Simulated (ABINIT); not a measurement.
A series of runs on ZnSe (Stilleite).

Symmetry: F-43m, No. 216, cubic system. The conventional cell has a = 5.668 Å, b = 5.668 Å, c = 5.668 Å, α = 90.00°, β = 90.00°, γ = 90.00°. Nearest to Zn lie 4 Se at 2.45 Å. Nearest to Se lie 4 Zn at 2.45 Å. Farther neighbours and most contacts between anions are not listed.

```xyz
2
Lattice="0.0000 2.8338 2.8338 2.8338 0.0000 2.8338 2.8338 2.8338 0.0000" Properties=species:S:1:pos:R:3 pbc="T T T"
Zn    0.0000    0.0000    0.0000
Se    1.4169    1.4169    1.4169
```

The cell and positions come from the Crystallography Open Database and are kept as given unless a step says otherwise.

Binding of the lowest exciton below the direct gap on several meshes. The term is the screened Coulomb energy of one cell of the mesh. Program: ABINIT 10.8.3.

```csv
run,mesh cell's Coulomb term (eV),binding (eV)
12×12×12,0.1291,0.132
8×8×8,0.1937,0.196
6×6×6,0.2583,0.259
4×4×4,0.3874,0.372
```

Q: Fit the values against the mesh cell's Coulomb term by a straight line and predict the withheld run, 10×10×10 (mesh cell's Coulomb term = 0.155). How good is the prediction?

Least squares: the means are x = 0.2421 and y = 0.240 eV; Σ(x − x̄)(y − ȳ) = 0.03378 and Σ(x − x̄)² = 0.03648, so the slope is 0.926.

binding: 0.016 +0.9260 x eV, with an r.m.s. residual of 0.003 eV. It predicts 0.159 eV; the run gave 0.158 eV, a miss of −0.001 eV, 0 % of the range of the series. The prediction is good.

The binding follows the mesh's own term while the mesh is too coarse to resolve the exciton, and levels off only beyond that, so no converged binding can be read from this line.

Limits: not at the basis limit; no spin-orbit coupling; coarse k mesh.

Measured cost of this study's runs, whether or not they are used above (ABINIT, PBE, ZnSe, 2 atoms, cutoff 48 Ha), all on 8 MPI ranks of Arm Neoverse V1, shared host:

| run | k-mesh | bands | empty bands | screening cutoff | wall time |
| --- | --- | --- | --- | --- | --- |
| SCF | 6×6×6 | – | – | – | 16 s |
| states at fixed density | 4×4×4 | 133 | – | – | 84 s |
| BSE | 4×4×4 | 23 | 1 | 3 Ha | 3.5 s |
| states at fixed density | 6×6×6 | 34 | – | – | 7.8 s |
| BSE | 6×6×6 | 23 | 1 | 3 Ha | 10 s |
| states at fixed density | 8×8×8 | 34 | – | – | 13 s |
| BSE | 8×8×8 | 23 | 1 | 3 Ha | 50 s |
| states at fixed density | 10×10×10 | 34 | – | – | 18 s |
| BSE | 10×10×10 | 23 | 1 | 3 Ha | 3.7 min |
| states at fixed density | 12×12×12 | 34 | – | – | 25 s |
| BSE | 12×12×12 | 23 | 1 | 3 Ha | 14 min |

Each time is that of one step. Some steps read the files of earlier runs, which need not all be listed here.

[Paths, hosts, dates, memory and timing lines, banners, echoed tables and standing remarks are left out of the program output.]

[Logs are printed without paths, hosts, clocks, repeated set-up lines and the standing remarks that a program may print on its own settings, such as how far it seeks lower states.]

[Runs of the session that timed out or met a known fault of the program may be left out.]

[Hosts, paths, dates, database ids (printed as entryN), source tags and the programs' standing remarks are cut or masked in the printed files.]

[G0W0 gaps are taken among the corrected bands and points alone; a level outside them can change the order at an edge.]

[Where the unnamed code stands beside ABINIT at settings called matched, ABINIT's density can come from a denser mesh and the files from another edition; pairs whose starting gaps differed by over 0.03 eV were left out, so agreement reads better than it is.]
